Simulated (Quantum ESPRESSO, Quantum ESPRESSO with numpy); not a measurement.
# Carriers in CaS (Oldhamite), part 5 of 5

Aim: where do the bands of CaS (Oldhamite) have their extrema, how heavy are electrons and holes, and what Seebeck coefficient follows?

Quantum ESPRESSO 7.5; DFT PBE, scalar-relativistic, plane waves, GBRV ultrasoft pseudopotentials.

So far, gap on the ground-state mesh (eV): step 2 (a first look on a coarse mesh) 2.35; step 3 (ground state) 2.35.

The database entry behind the starting cell differs from later determinations by our own check (0.1 to 0.3 % short, probably kX units), so it need not match the best structure at ambient conditions.

## (7) Boltzmann transport at constant relaxation time

Boltzmann transport with one relaxation time: doping only moves the chemical potential, and τ drops out of the Seebeck and Hall coefficients.

This step: DFT PBE, scalar-relativistic, plane waves, GBRV ultrasoft pseudopotentials (Quantum ESPRESSO with numpy post-processing).

Numbers from this step:

- hole density-of-states mass at 300 K: 1.69 m_e, all valleys
- electron density-of-states mass at 300 K: 1.08 m_e, all valleys; rough where light
- gap used: 2.355 eV

Rigid bands, constant relaxation time; rows that the mesh does not resolve are left out; x, y and z agree. Transport, by row, the first 40 of 48 rows:

```
T (K)  doping (cm^-3, + holes)  mu - E_VBM (eV)  S x (uV/K)  sigma/tau x (1/(Ω m s))  kappa_e/tau x (W/(m K s))  S² sigma/tau x (W/(m K² s))  R_H, B along z (cm³/C)  Lorenz number (1e-8 V²/K²)  conductivity mass (m_e)  minority/majority carriers  mean S with tau ~ 1/DOS (uV/K)
  300                 -1.00e21            2.673         -33                  5.88e19                    4.20e14                      6.39e10                 -0.0055                        2.38                     0.48                    6.90e-47                           -19.2
  300                 -3.00e20            2.498       -71.4                  1.87e19                    1.26e14                      9.55e10                 -0.0183                        2.25                    0.452                    2.00e-43                           -47.9
  300                 -1.00e20            2.417      -131.5                  6.38e18                    3.94e13                      1.10e11                 -0.0549                        2.06                    0.442                    1.30e-41                           -97.6
  300                 -3.00e19            2.366      -218.7                  1.93e18                    1.12e13                      9.25e10                  -0.183                        1.93                    0.437                    3.30e-40                          -176.5
  300                 -1.00e19            2.331        -308                  6.47e17                    3.66e12                      6.14e10                  -0.548                        1.88                    0.436                    3.80e-39                          -262.2
  300                 -3.00e18            2.298      -409.7                  1.94e17                    1.09e12                      3.26e10                   -1.83                        1.87                    0.435                    4.60e-38                          -362.5
  300                 -1.00e18            2.269      -503.8                  6.48e16                    3.62e11                      1.64e10                   -5.49                        1.86                    0.435                    4.20e-37                          -456.1
  300                 -1.00e17            2.209      -701.9                  6.48e15                    3.61e10                       3.19e9                   -54.9                        1.86                    0.435                    4.30e-35                          -654.1
  300                  1.00e17           0.1631       762.6                  3.25e15                    1.80e10                       1.89e9                    80.5                        1.85                    0.868                    4.30e-35                             710
  300                  1.00e18           0.1035       564.3                  3.24e16                    1.80e11                      1.03e10                    8.05                        1.85                    0.868                    4.30e-37                           511.9
  300                  3.00e18           0.0747       469.9                  9.73e16                    5.41e11                      2.15e10                    2.68                        1.85                    0.869                    4.70e-38                           417.8
  300                  1.00e19           0.0425       367.2                  3.24e17                    1.81e12                      4.37e10                   0.805                        1.86                     0.87                    4.00e-39                             316
  300                  3.00e19           0.0111       275.5                  9.69e17                    5.47e12                      7.35e10                   0.268                        1.88                    0.873                    4.00e-40                           226.5
  300                  1.00e20          -0.0304         181                  3.20e18                    1.87e13                      1.05e11                  0.0798                        1.95                    0.882                    2.40e-41                           137.7
  300                  3.00e20          -0.0857       107.4                  9.32e18                    5.87e13                      1.08e11                  0.0265                         2.1                    0.907                    9.40e-43                            71.9
  300                  1.00e21          -0.1931        53.4                  2.83e19                    1.96e14                      8.05e10                 0.00807                        2.31                    0.996                    4.40e-45                            26.7
  600                 -1.00e21            2.666       -65.1                  5.82e19                    7.90e14                      2.46e11                -0.00551                        2.26                    0.485                    6.80e-24                           -39.2
  600                 -3.00e20            2.483      -128.4                  1.84e19                    2.27e14                      3.04e11                 -0.0183                        2.05                    0.458                    7.70e-22                           -92.7
  600                 -1.00e20            2.386        -207                  6.26e18                    7.21e13                      2.68e11                 -0.0549                        1.92                     0.45                    1.50e-20                          -165.1
  600                 -3.00e19            2.309      -304.3                  1.89e18                    2.11e13                      1.75e11                  -0.183                        1.86                    0.447                    2.20e-19                            -259
  600                 -1.00e19            2.248        -397                  6.31e17                    6.98e12                      9.95e10                  -0.549                        1.84                    0.446                    2.20e-18                          -350.5
  600                 -3.00e18            2.185      -500.1                  1.90e17                    2.09e12                      4.74e10                   -1.83                        1.84                    0.446                    2.50e-17                          -453.1
  600                 -1.00e18            2.127      -594.6                  6.32e16                    6.96e11                      2.23e10                   -5.49                        1.84                    0.446                    2.30e-16                          -547.4
  600                 -1.00e17            2.008      -792.9                  6.32e15                    6.96e10                       3.97e9                   -54.9                        1.83                    0.446                    2.30e-14                          -745.7
  600                  1.00e17           0.3839         855                  3.05e15                    3.32e10                       2.23e9                    80.5                        1.81                    0.923                    2.30e-14                           800.7
  600                  1.00e18           0.2647       656.6                  3.05e16                    3.32e11                      1.32e10                    8.05                        1.81                    0.923                    2.30e-16                           602.4
  600                  3.00e18           0.2077         562                  9.15e16                    9.95e11                      2.89e10                    2.68                        1.81                    0.924                    2.50e-17                           507.8
  600                  1.00e19           0.1448       458.6                  3.05e17                    3.32e12                      6.41e10                   0.805                        1.82                    0.924                    2.20e-18                           404.6
  600                  3.00e19           0.0859         365                  9.12e17                    9.99e12                      1.22e11                   0.268                        1.82                    0.927                    2.40e-19                           311.5
  600                  1.00e20           0.0168       264.7                  3.02e18                    3.36e13                      2.11e11                  0.0804                        1.86                    0.935                    1.90e-20                           212.7
  600                  3.00e20          -0.0589       179.2                  8.83e18                    1.03e14                      2.83e11                  0.0268                        1.94                    0.958                    1.40e-21                           130.1
  600                  1.00e21          -0.1789       102.2                  2.72e19                    3.47e14                      2.84e11                 0.00816                        2.12                     1.04                    4.30e-23                            57.7
  900                 -1.00e21            2.654       -94.5                  5.74e19                    1.11e15                      5.12e11                -0.00552                        2.15                    0.491                    4.50e-16                           -60.4
  900                 -3.00e20            2.457      -170.8                  1.81e19                    3.19e14                      5.28e11                 -0.0184                        1.96                    0.468                    1.90e-14                          -129.1
  900                 -1.00e20            2.339        -256                  6.12e18                    1.03e14                      4.01e11                  -0.055                        1.87                    0.461                    2.60e-13                          -210.4
  900                 -3.00e19            2.233      -356.1                  1.85e18                    3.05e13                      2.34e11                  -0.183                        1.84                    0.458                    3.40e-12                          -308.7
  900                 -1.00e19            2.145      -449.7                  6.16e17                    1.01e13                      1.25e11                   -0.55                        1.83                    0.457                    3.20e-11                          -401.8
  900                 -3.00e18             2.05      -553.1                  1.85e17                    3.04e12                      5.66e10                   -1.83                        1.82                    0.457                    3.60e-10                          -504.9
  900                 -1.00e18            1.965      -647.6                  6.17e16                    1.01e12                      2.59e10                    -5.5                        1.82                    0.457                     3.30e-9                          -599.4
  900                 -1.00e17            1.786        -846                  6.17e15                    1.01e11                       4.42e9                     -55                        1.82                    0.457                     3.30e-7                          -797.8
```

Mean of the diagonal. Table of Seebeck coefficient by p-type doping:

```
p-type doping (cm^-3)  300 K (μV/K)  600 K (μV/K)  900 K (μV/K)
               1.0e17           763           855           911
               1.0e18           564           657           713
               3.0e18           470           562           618
               1.0e19           367           459           515
               3.0e19           276           365           421
               1.0e20           181           265           319
               3.0e20           107           179           230
               1.0e21          53.4           102           144
```

The density of states has structure finer than the step of the table below, so its rows give means over 0.2 eV, whole bins alone (the curve runs from -1.5 to 3.84 eV). Peaks (eV: height): -1.14: 11.8.

The density of states by energy, zero at the valence-band maximum; means over each step:

```
energy (eV)  density of states (states/eV/cell)
       -1.4                                2.50
       -1.2                                5.55
       -1.0                                4.67
       -0.8                                2.79
       -0.6                                1.36
       -0.4                               0.764
       -0.2                               0.394
        0.0                              0.0761
        0.2                                   0
        0.4                                   0
        0.6                                   0
        0.8                                   0
        1.0                                   0
        1.2                                   0
        1.4                                   0
        1.6                                   0
        1.8                                   0
        2.0                                   0
        2.2                                   0
        2.4                              0.0676
        2.6                               0.192
        2.8                               0.284
        3.0                               0.370
        3.2                               0.460
        3.4                               0.561
        3.6                               0.663
```

Settings: bands on 20×20×20 points, 1607 star functions (5 a point), sums on 120×120×120; no shift of the gap.

The thermal density-of-states mass of electrons, 1.1 mₑ, agrees with 1.1 mₑ from the curvature and the valley count.

## (8) Results

```yaml
gap: 2.355 eV, indirect
valence_band_maximum: Γ
conduction_band_minimum: X
electron_masses_m: 0.311, 0.311, 1.42
electron_valleys: 3
hole_masses_along_100_from_the_top_branch_down_m: 1.21, 1.21, 0.227
hole_masses_along_111_from_the_top_branch_down_m: 0.853, 0.853, 0.269
seebeck_coefficient_at_300_k_n_type_1e19_cm_minus3_x_y_z: -308, -308, -308 µV/K
seebeck_coefficient_at_300_k_p_type_1e19_cm_minus3_x_y_z: 367, 367, 367 µV/K
```

What this shows: CaS (Oldhamite) has an indirect gap of 2.35 eV at this level, from Γ to X, with conductivity masses of 0.42 mₑ (from the curvature) for electrons and 0.87 mₑ (thermal average) for holes. The conduction valley is strongly anisotropic: its heaviest mass is 4.6 times its lightest. The valence top is 3-fold degenerate, so holes have several branches whose masses depend on direction. At 1e20 cm⁻³ and 300 K the power factor over τ is about equal for electrons and holes. Between 1e17 and 1e18 cm⁻³ the Seebeck coefficient of holes falls by 198 µV/K, the (k/e) ln 10 = 198 µV/K a decade of a non-degenerate gas. Semilocal functionals usually give gaps that are too small, and light masses that are too light along with them. Without spin–orbit coupling the valence top is threefold; the coupling would split off one band and change the heavy-hole masses.

Measured cost of this study's runs, whether or not they are used above (Quantum ESPRESSO's pw.x, PBE, CaS, 2 atoms, cutoff 40 Ry), all on 4 MPI ranks of Arm Neoverse V2, shared host:

| run | k-mesh | dense mesh | runs | wall time |
| --- | --- | --- | --- | --- |
| SCF | 6×6×6 | – | 1 | 2.3 s |
| SCF | 8×8×8 | – | 1 | 3.9 s |
| states at fixed density | 20×20×20 | 20×20×20 | 1 | 10 s |
| bands at fixed density | – | – | 2 | 2.8 to 5.3 s each |

Each time is that of one step. Some steps read the files of earlier runs, which need not all be listed here.

[Launcher and loader lines and one remark on files are left out of these logs.]

[Logs are printed without paths, hosts, clocks, repeated set-up lines and the standing remarks that a program may print on its own settings, such as how far it seeks lower states.]

[Hosts, paths, dates, database ids (printed as entryN), source tags and the programs' standing remarks are cut or masked in the printed files.]
